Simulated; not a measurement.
# MnHg: which magnetic order is lowest

Wanted: the moments of MnHg and the energy of each order that was tried.

Main program and level: unnamed code; LDA; plane-wave spin-polarised DFT, collinear, default PAW files, self-consistent single point.

## (1) The starting structure

It takes space group Pm-3m (No. 221, cubic). Conventional cell: a = 3.315 Å, b = 3.315 Å, c = 3.315 Å, α = 90.00°, β = 90.00°, γ = 90.00°. Nearest to Mn lie 8 Hg at 2.87 Å. Hg has 8 Mn at 2.87 Å nearest. Farther neighbours are not listed.

## (2) Run 1 (ferro +)

The first start has every moment pointing the same way.

input.yaml reads:

```yaml
crystal:
  lattice:
    - [3.315, 0.0, 0.0]
    - [0.0, 3.315, 0.0]
    - [0.0, 0.0, 3.315]
  atoms:
    - { symbol: Mn, position: [0.5, 0.5, 0.5], spin: 3.5 }
    - { symbol: Hg, position: [0.0, 0.0, 0.0] }
magnetization:
  spin_polarized: true
kpoints:
  mp_grid: { grid: [12, 12, 12] }
hamiltonian:
  xc: lda
scf:
  occupations: { method: fermi_dirac, width: 0.1 }
  lower_state_search: "off"
checkpoint:
  write: ground.run
  compress: false
  write_wavefunctions: false
  write_every: 100000
```

Command:

```
> dft run input.yaml --threads 2 --pin off --max-ram 5120MiB --backend cpu --events-out ev --progress --plain --runs-dir out
```

Numbers of over 12 decimals in the logs are rounded to 6 here.

What it wrote:

```text
Engine: dft, aarch64-unknown-linux-gnu
Pseudopotentials: kind: paw
Pseudopotential: Mn, paw, valence charge 15, recommended cutoff 420 eV (normal), Mn.paw
Pseudopotential: Hg, paw, valence charge 20, recommended cutoff 420 eV (normal), Hg.paw
Functional definition: SPW92
  exchange = slater_x
  correlation = pw_c
Crystal: 2 atoms, lattice volume = 36.429 Å³
Basis set: ecut = 420 eV, 739 PW (Γ)
Bands: 24, of which v1, the nominal top of the filled ones, is band 18 counted from 1 (17 counted from 0)
Symmetry: 48 space group operations
Space group: Pm-3m (ITA 221), of the structure as read, at distance tolerance 3.3e-5 Å
Magnetic group: BNS 221.92 (UNI 1594), of the structure as read, at distance tolerance 3.3e-5 Å
k-points: 84 of 1728
Non-local potential: Mn, projectors of the file, l = 0: 3, l = 1: 2, l = 2: 3, l = 3: 1
Non-local potential: Hg, projectors of the file, l = 0: 3, l = 1: 2, l = 2: 2, l = 3: 1
PAW form: soft (Blöchl's): semilocal exchange-correlation on the pseudo side does not see the compensation charge
PAW frozen core: Mn, regenerated for the run's functional, and the local potential with it (the file was generated under x = pbe(κ = 0.804, μ = 0.219515), c = pbe(β = 0.066725))
PAW frozen core: Hg, regenerated for the run's functional, and the local potential with it (the file was generated under x = pbe(κ = 0.804, μ = 0.219515), c = pbe(β = 0.066725))
PAW one-centre angular grid: Mn, 590 points (default); XC on 64 Gauss nodes
PAW one-centre angular grid: Hg, 590 points (default); XC on 64 Gauss nodes
Initial density: superposition of atomic densities (chi_scale 0.1, normalization cell)
Starting moments: Σ|m| = 3.5 μB on 1 of 2 sites
Initial wavefunctions: pseudopotential atomic-orbital guess
Functional: x = slater, c = lda
SCF iter   1: F=—  HF=-17363.767478 eV  |F-HF|=—  |Δ(HF+E_count)|=         —  Δρ=6.41e-2 (↑6.41e-2 ↓5.45e-2)  dr2=6.99e0  dr2_m=2.53e-2  M=3.301 μB ∫|m|=3.435 μB  β_m=0.30  ethr=3.10e-3  ⟨swp⟩=4.5  Hψ=14663  notcnv=0
preconditioner: auto → Kerker (q_TF=auto, 2.710 Å⁻¹)  [metal: Δε(μ)=0.005 eV  Ē_g=9.531 eV  σ=0.100 eV  W_gap=0.01  n_scr=18 (ndim 8)  ℏωp=26.8 eV  f_vac=0.000  D(μ)=2.96/eV (n_scr^D=32)]
spin=Collinear: Kerker preconditioning applied to the charge; magnetization (m = ρ↑ − ρ↓) channel mixes plain (no charge-response kernel on spin).
SCF iter   2: F=—  HF=-17362.904482 eV  |F-HF|=—  |Δ(HF+E_count)|=   8.63e-1  Δρ=2.32e-2 (↑2.25e-2 ↓2.32e-2)  dr2=8.57e-1  dr2_m=6.25e-2  M=3.540 μB ∫|m|=3.684 μB  β_m=0.30  ethr=3.10e-3  ⟨swp⟩=2.6  Hψ=7388  notcnv=0  defer=57
Mixer restart at iter 2: flushing history
spin-set hold released at iteration 2 (the charge has settled, or the pull on large starting moments outlasts its swing): the magnetisation degrees of freedom join the quasi-Newton model from the next iteration; the mixer history was flushed
SCF iter   3: F=—  HF=-17362.762418 eV  |F-HF|=—  |Δ(HF+E_count)|=   1.42e-1  Δρ=1.84e-2 (↑1.76e-2 ↓1.84e-2)  dr2=4.03e-1  dr2_m=5.66e-2  M=3.590 μB ∫|m|=3.744 μB  β_m=0.65  ethr=2.45e-3  ⟨swp⟩=2.0  Hψ=6106  notcnv=0  defer=44
SCF iter   4: F=—  HF=-17362.650867 eV  |F-HF|=—  |Δ(HF+E_count)|=   1.12e-1  Δρ=8.51e-3 (↑4.80e-3 ↓8.51e-3)  dr2=9.64e-3  dr2_m=1.25e-2  M=3.734 μB ∫|m|=3.914 μB  β_m=0.82  ethr=1.15e-3  ⟨swp⟩=2.4  Hψ=6610  notcnv=0  defer=44
SCF iter   5: F=—  HF=-17362.656295 eV  |F-HF|=—  |Δ(HF+E_count)|=   5.43e-3  Δρ=5.17e-3 (↑5.17e-3 ↓2.03e-3)  dr2=1.23e-2  dr2_m=8.58e-4  M=3.772 μB ∫|m|=3.957 μB  β_m=0.68  ethr=2.75e-5  ⟨swp⟩=2.4  Hψ=8557  notcnv=0  defer=36
SCF iter   6: F=—  HF=-17362.654173 eV  |F-HF|=—  |Δ(HF+E_count)|=   2.12e-3  Δρ=1.17e-3 (↑4.02e-4 ↓1.17e-3)  dr2=1.09e-3  dr2_m=9.75e-5  M=3.784 μB ∫|m|=3.969 μB  β_m=0.70  ethr=2.75e-5  ⟨swp⟩=2.0  Hψ=7105  notcnv=0  defer=36
SCF iter   7: F=—  HF=-17362.654075 eV  |F-HF|=—  |Δ(HF+E_count)|=   9.81e-5  Δρ=5.70e-4 (↑5.70e-4 ↓2.82e-4)  dr2=1.54e-4  dr2_m=7.96e-6  M=3.782 μB ∫|m|=3.967 μB  β_m=0.85  ethr=3.12e-6  ⟨swp⟩=1.8  Hψ=4605  notcnv=0  defer=36
SCF iter   8: F=—  HF=-17362.654063 eV  |F-HF|=—  |Δ(HF+E_count)|=   1.14e-5  Δρ=9.95e-5 (↑9.95e-5 ↓4.43e-5)  dr2=2.95e-6  dr2_m=8.33e-7  M=3.783 μB ∫|m|=3.968 μB  β_m=0.87  ethr=4.41e-7  ⟨swp⟩=1.7  Hψ=4455  notcnv=0  defer=36
SCF iter   9: F=—  HF=-17362.654063 eV  |F-HF|=—  |Δ(HF+E_count)|=   3.15e-7  Δρ=1.79e-5 (↑1.41e-5 ↓1.79e-5)  dr2=3.53e-7  dr2_m=3.11e-8  M=3.783 μB ∫|m|=3.968 μB  β_m=0.93  ethr=8.42e-9  ⟨swp⟩=2.5  Hψ=6374  notcnv=0  defer=36
SCF iter  10: F=-17362.654063 eV  HF=-17362.654063 eV  |F-HF|=6.10e-9  |Δ(HF+E_count)|=   7.35e-9  Δρ=3.03e-6 (↑3.03e-6 ↓2.37e-6)  dr2=1.32e-8  dr2_m=2.32e-10  M=3.783 μB ∫|m|=3.968 μB  ethr=2.86e-10  ⟨swp⟩=2.8  Hψ=8506  notcnv=0
SCF 1 converged in 10 iterations: F = -17362.654063 eV  dr2 = 1.32e-8
  greatest PAW one-centre occupation: 1.003 electrons in one spin orbital (limit 2), on the Mn atom at site 0 (counted from 0), in its partial waves of l = 1
SCF converged after 10 iterations
Magnetization: 3.7829 μB (19.3914 up, 15.6086 down)
Absolute magnetization: 3.9722 μB (∫|ρ↑−ρ↓|, with the PAW one-centre terms)
Spin contamination: 0.1196 ħ² per cell (⟨S²⟩ above its minimum at these occupations)
Per-site moments (μB) at R_I (Å): [(3.728897, 1.184236), (-0.022150, 1.184236)]
Free energy (F): -17362.654063 eV
Harris-Foulkes:  -17362.654063 eV  (|F-HF|=6.10e-9)
Internal energy: -17362.594205 eV  (E = F + TS)
E sigma→0 (E₀):  -17362.624134 eV
Entropy (-TS):   -0.059858 eV (-29.929 meV/atom)
Fermi energy:    15.749165 eV
--- Per-component energies (eV) ---
  E_band       = -604.876407
  E_kinetic    = 905.241476
  E_local      = -4260.835596  (includes V_loc(G=0)·N_el)
  E_nonlocal   = 332.083484
  E_hartree    = 1787.871342
  E_xc         = -330.204611
  E_vxc        = -405.149344  (∫ρ·V_xc dr)
  E_paw        = -10901.239911  (= ΣΔE_a)
  E_vpaw       = -751.956226  (= ΣTr[D̂ρ^β])
  E_aug_tail   = 0.000882  (compensation charges beyond the density's cutoff)
  E_ewald      = -4896.471318
  E_core_change = 0.960046  (= ΣΔE_core)
  E_smearing   = -0.059858  (= −TS)
  E_closure    = 0.000000  (closes the sum)
  Σ components = -17362.654063   (vs F -17362.654063, Δ=0.00e0)
```

The job ended after 3.7 s (2 threads of Arm Neoverse V1, shared host; peak memory 0.37 GiB; 7.1 s of CPU time).

Site moment by atom:

```tsv
atom	site moment (μB)
Mn1	3.73
Hg2	-0.02
```

The run ends ferromagnetic, with moments up to 3.73 μB.

## (3) Run 2 (antiferro q=(0,1/2,1/2) +−)

Wavevectors q are in fractions of the reciprocal vectors of the first cell as typed.

Opposed moments come next; the k mesh has the same density, so that energies compare.

The cell is doubled to 4 atoms to hold this order.

input.yaml, the sections that differ from step 2:

```yaml
crystal:
  lattice:
    - [3.315, 0.0, 0.0]
    - [0.0, 6.63, 0.0]
    - [0.0, 3.315, 3.315]
  atoms:
    - { symbol: Mn, position: [0.5, 0.0, 0.5], spin: 3.5 }
    - { symbol: Mn, position: [0.5, 0.5, 0.5], spin: -3.5 }
    - { symbol: Hg, position: [0.0, 0.0, 0.0] }
    - { symbol: Hg, position: [0.0, 0.5, 0.0] }
kpoints:
  mp_grid: { grid: [12, 6, 12] }
# magnetization, hamiltonian, scf, checkpoint: as in step 2
```

What it wrote:

```text
[...]
Crystal: 4 atoms, lattice volume = 72.859 Å³
Basis set: ecut = 420 eV, 1459 PW (Γ)
Bands: 47, of which v1, the nominal top of the filled ones, is band 35 counted from 1 (34 counted from 0)
Symmetry: 16 space group operations
[...]
k-points: 112 of 864
[...]
Starting moments: Σ|m| = 7 μB on 2 of 4 sites
Starting magnetic order: antiferromagnet; a translation exchanges its spin sublattices: spin-degenerate at every k-point
[...]
the translation (0, 0.5, 0) carries every atom to within crystal.symmetry.tolerance of an atom of its element with the starting moment reversed, but both spin channels are solved: the dense FFT box has an odd point count along it
SCF iter   1: F=—  HF=-34727.318428 eV  |F-HF|=—  |Δ(HF+E_count)|=         —  Δρ=5.93e-2 (↑5.93e-2 ↓5.93e-2)  dr2=1.36e1  dr2_m=6.59e-2  M=-0.000 μB ∫|m|=6.879 μB  β_m=0.30  ethr=3.10e-3  ⟨swp⟩=4.6  Hψ=33309  notcnv=0  defer=208
[...]
SCF iter  11: F=-34725.177711 eV  HF=-34725.177711 eV  |F-HF|=1.54e-8  |Δ(HF+E_count)|=   8.78e-8  Δρ=3.82e-6 (↑3.49e-6 ↓3.82e-6)  dr2=3.13e-8  dr2_m=9.51e-10  M=0.000 μB ∫|m|=7.914 μB  ethr=1.43e-10  ⟨swp⟩=3.0  Hψ=25571  notcnv=0
SCF 1 converged in 11 iterations: F = -34725.177711 eV  dr2 = 3.13e-8
[...]
SCF converged after 11 iterations
Magnetization: 0.0000 μB (35.0000 up, 35.0000 down)
Absolute magnetization: 7.9158 μB (∫|ρ↑−ρ↓|, with the PAW one-centre terms)
[...]
Per-site moments (μB) at R_I (Å): [(3.770169, 1.184236), (-3.770167, 1.184236), (2.709758001210222e-8, 1.184236), (2.7097580360477963e-8, 1.184236)]
Free energy (F): -34725.177711 eV
[...]
Internal energy: -34725.058145 eV  (E = F + TS)
E sigma→0 (E₀):  -34725.117928 eV
Entropy (-TS):   -0.119566 eV (-29.892 meV/atom)
Fermi energy:    15.689110 eV
[...]
```

Elapsed: 21 s, on 2 threads; peak memory 0.72 GiB; 43 s of CPU time.

Site moment by atom:

```tsv
atom	site moment (μB)
Mn1	3.77
Mn2	-3.77
Hg3	0.00
Hg4	0.00
```

The run ends antiferromagnetic, with moments up to 3.77 μB, 32.6 meV an atom above the first run in free energy.

## (4) Run 3 (antiferro q=(1/2,1/2,1/2) +−)

The density is converged from the given moments; the state reached depends on that start.

This order needs a doubled cell of 4 atoms.

This run holds the same structure in another cell (a 3.315 → 6.630 Å, b 6.630 → 4.688 Å, α 45.0 → 60.0°, β 90.0 → 45.0°, γ 90.0 → 45.0°).

input.yaml, the sections that differ from step 3:

```yaml
crystal:
  lattice:
    - [6.63, 0.0, 0.0]
    - [3.315, 3.315, 0.0]
    - [3.315, 0.0, 3.315]
  atoms:
    - { symbol: Mn, position: [0.75, 0.5, 0.5], spin: 3.5 }
    - { symbol: Mn, position: [0.25, 0.5, 0.5], spin: -3.5 }
    - { symbol: Hg, position: [0.0, 0.0, 0.0] }
    - { symbol: Hg, position: [0.5, 0.0, 0.0] }
kpoints:
  mp_grid: { grid: [6, 12, 12] }
# magnetization, hamiltonian, scf, checkpoint: as in step 3
```

What it wrote:

```text
[...]
Crystal: 4 atoms, lattice volume = 72.859 Å³
Basis set: ecut = 420 eV, 1411 PW (Γ)
Bands: 47, of which v1, the nominal top of the filled ones, is band 35 counted from 1 (34 counted from 0)
[... 1 set-up line as in the run before ...]
[...]
k-points: 44 of 864
[...]
Starting moments: Σ|m| = 7 μB on 2 of 4 sites
[...]
Absolute magnetization: 8.0355 μB (∫|ρ↑−ρ↓|, with the PAW one-centre terms)
[...]
Per-site moments (μB) at R_I (Å): [(3.767615, 1.184236), (-3.767612, 1.184236), (1.0050503491843538e-7, 1.184236), (1.0050503560066921e-7, 1.184236)]
Free energy (F): -34725.490947 eV
[...]
Internal energy: -34725.406244 eV  (E = F + TS)
E sigma→0 (E₀):  -34725.448595 eV
Entropy (-TS):   -0.084703 eV (-21.176 meV/atom)
Fermi energy:    15.790232 eV
[...]
[key lines of the parts left out:]
SCF converged after 12 iterations
Magnetization: 0.0000 μB (35.0000 up, 35.0000 down)
```

Wall time 12 s (2 threads); peak memory 0.5 GiB; 24 s of CPU time.

Site moment by atom:

```tsv
atom	site moment (μB)
Mn1	3.77
Mn2	-3.77
Hg3	0.00
Hg4	0.00
```

The run ends antiferromagnetic, with moments up to 3.77 μB, 45.7 meV an atom below the first run in free energy.

## (5) Run 4 (antiferro q=(0,0,1/2) +−)

The density is converged from the given moments; the state reached depends on that start.

This order needs a doubled cell of 4 atoms.

This run holds the same structure in another cell (a 6.630 → 3.315 Å, b 4.688 → 3.315 Å, c 4.688 → 6.630 Å, α 60.0 → 90.0°, β 45.0 → 90.0°, γ 45.0 → 90.0°).

input.yaml, the sections that differ from step 4:

```yaml
crystal:
  lattice:
    - [3.315, 0.0, 0.0]
    - [0.0, 3.315, 0.0]
    - [0.0, 0.0, 6.63]
  atoms:
    - { symbol: Mn, position: [0.5, 0.5, 0.25], spin: 3.5 }
    - { symbol: Mn, position: [0.5, 0.5, 0.75], spin: -3.5 }
    - { symbol: Hg, position: [0.0, 0.0, 0.0] }
    - { symbol: Hg, position: [0.0, 0.0, 0.5] }
kpoints:
  mp_grid: { grid: [12, 12, 6] }
# magnetization, hamiltonian, scf, checkpoint: as in step 4
```

What it wrote:

```text
[...]
Crystal: 4 atoms, lattice volume = 72.859 Å³
Basis set: ecut = 420 eV, 1447 PW (Γ)
Bands: 47, of which v1, the nominal top of the filled ones, is band 35 counted from 1 (34 counted from 0)
[... 1 set-up line as in the run before ...]
[...]
k-points: 112 of 864
[...]
Starting moments: Σ|m| = 7 μB on 2 of 4 sites
[...]
Absolute magnetization: 7.9750 μB (∫|ρ↑−ρ↓|, with the PAW one-centre terms)
[...]
Per-site moments (μB) at R_I (Å): [(3.748112, 1.184236), (-3.748108, 1.184236), (1.6257075436851012e-7, 1.184236), (1.6257075412773155e-7, 1.184236)]
Free energy (F): -34725.399102 eV
[...]
Internal energy: -34725.282011 eV  (E = F + TS)
E sigma→0 (E₀):  -34725.340556 eV
Entropy (-TS):   -0.117092 eV (-29.273 meV/atom)
Fermi energy:    15.785650 eV
[...]
[key lines of the parts left out:]
SCF converged after 12 iterations
Magnetization: 0.0000 μB (35.0000 up, 35.0000 down)
```

Run time: 21 s. Hardware: 2 threads; peak memory 0.71 GiB; 41 s of CPU time.

The run ends antiferromagnetic, with moments up to 3.75 μB, 22.7 meV an atom below the first run in free energy.

## (6) Ranking

Lowest of the starts tried; no proof of the ground state. Ranking, by row:

```tsv
typed order	final state	order kept	energy over the lowest (meV an atom)	energy (meV a magnetic atom)	largest moment (μB)	net moment (μB a cell)	atoms
antiferro q=(1/2,1/2,1/2) +-	antiferromagnetic	yes	0	0	3.768	0	4
antiferro q=(0,0,1/2) +-	antiferromagnetic	yes	22.96	45.92	3.748	0	4
ferro +	ferromagnetic	yes	45.7	91.41	3.729	3.783	2
antiferro q=(0,1/2,1/2) +-	antiferromagnetic	yes	78.31	156.6	3.77	0	4
```

## (7) Do the couplings give these energies?

Couplings from a run on the lowest state (constrained moments), the nearest shells, then any above a tenth of the largest J:

```tsv
pair	distance (Å)	mean J (meV)	range within the shell (meV)
Mn–Mn	3.31	5.72	0
Mn–Mn	4.69	8.71	0
Mn–Mn	5.74	-6.14	0
Mn–Mn	6.63	0.723	0
Mn–Mn	7.41	1.14	0
Mn–Mn	8.12	-1.10	0
Mn–Mn	9.38	-0.481	0
Mn–Mn	9.95	-0.182	0.18
```

With E = −Σ J e·e over ordered pairs, summed pair by pair out to 11.48 Å, the orders cost (meV a magnetic atom):

```tsv
typed order	self-consistent	from the couplings
antiferro q=(1/2,1/2,1/2) +-	0.0	0.0
antiferro q=(0,0,1/2) +-	45.9	29.6
ferro +	91.4	-18.8
antiferro q=(0,1/2,1/2) +-	156.6	160.6
```

## (8) Outcome

```
lowest state found                : antiferromagnetic (typed antiferro q=(1/2,1/2,1/2) +−)
largest site moment in that state : 3.77 μB
net moment a cell in that state   : 0 μB
next state                        : antiferromagnetic, 45.9 meV a magnetic atom higher
```

What this shows: Of the runs that finished, the antiferromagnetic state from the start «antiferro q=(1/2,1/2,1/2) +−» lies lowest, with moments up to 3.77 μB, 46 meV a magnetic atom below the next, another antiferromagnetic state. The moments on Mn change by no more than 2 % between the orders, so they keep their size. A coupling run on the lowest state with moments reads a negative rotation (-43 meV a cell at q = (0.00, 0.00, 0.25) of its cell, a point of a coarse mesh), so another order, collinear or not, may lie lower; for orders in the ranking the self-consistent energies outweigh this reading. The couplings rank the orders otherwise than the self-consistent runs; why was not tested. These are free energies at a smearing of 0.1 eV; extrapolated to zero width the step to the next state is 54.0 meV a magnetic atom.

What this leaves open: Only free energies at a smearing of 0.1 eV are compared; with states at the Fermi level the differences shift at zero width. Only 4 distinct collinear end states were compared; further patterns, canted and longer-period orders are not in the ranking. The cell is a database entry; whether it is the phase that this substance takes at low temperature was not checked, so the results belong to this structure alone. The program's own search for lower states was off in the run that this rests on.

[Logs and program files are shortened in this print: banners, set-up blocks, solver, clock and traceback lines can be left out without a mark of their own.]

[Logs are printed without paths, hosts, clocks, repeated set-up lines and the standing remarks that a program may print on its own settings, such as how far it seeks lower states.]

[Hosts, paths, dates, database ids (printed as entryN), source tags and the programs' standing remarks are cut or masked in the printed files.]

[Where a cell is said to come from a database of computed structures, the database is the Materials Project.]
